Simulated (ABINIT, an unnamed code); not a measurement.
An input for ABINIT 10.8.3.22 (patched build) (NaMgF3 (Pm-3m)):

```
acell 3*1.0 Angstrom
rprim 
  3.950839000000 0.000000000000 0.000000000000
  0.000000000000 3.950839000000 0.000000000000
  0.000000000000 0.000000000000 3.950839000000
ntypat 3
znucl 11 12 9
natom 5
typat 1 2 3 3 3
xred 
  0.000000000000 0.000000000000 0.000000000000
  0.500000000000 0.500000000000 0.500000000000
  0.500000000000 0.500000000000 0.000000000000
  0.500000000000 0.000000000000 0.500000000000
  0.000000000000 0.500000000000 0.500000000000
pp_dirpath "pseudos"
pseudos "Na.upf, Mg.upf, F.upf"
ecut 38
ngkpt 2 2 2
nshiftk 1
shiftk 0 0 0
kptopt 1
chksymbreak 0
istwfk *1
occopt 1
irdwfk 1
optdriver 4
nband 120
gwcalctyp 0
ecutsigx 38
symsigma 1
nkptgw 2
kptgw 
  0.5000000000 0.5000000000 0.5000000000
  0.0000000000 0.0000000000 0.0000000000
bdgw 
  18 24
  18 22
ecuteps 6.5
irdscr 1
ppmodel 1
indata_prefix "in"
outdata_prefix "out"
tmpdata_prefix "tmp"
```

```sh
abinit run.abi > log
```

How long will it take on 1 MPI rank of Arm Neoverse V2, shared host, and how much memory?

It took 28 s; on shared hardware allow 14 s to 56 s. Peak host memory was 0.35 GiB.

[Paths, hosts, dates, memory and timing lines, banners, echoed tables and standing remarks are left out of the program output.]

[Logs are printed without paths, hosts, clocks, repeated set-up lines and the standing remarks that a program may print on its own settings, such as how far it seeks lower states.]

[Runs of the session that timed out or met a known fault of the program may be left out.]

[Hosts, paths, dates, database ids (printed as entryN), source tags and the programs' standing remarks are cut or masked in the printed files.]

[G0W0 gaps are taken among the corrected bands and points alone; a level outside them can change the order at an edge.]

[Where the unnamed code stands beside ABINIT at settings called matched, ABINIT's density can come from a denser mesh and the files from another edition; pairs whose starting gaps differed by over 0.03 eV were left out, so agreement reads better than it is.]
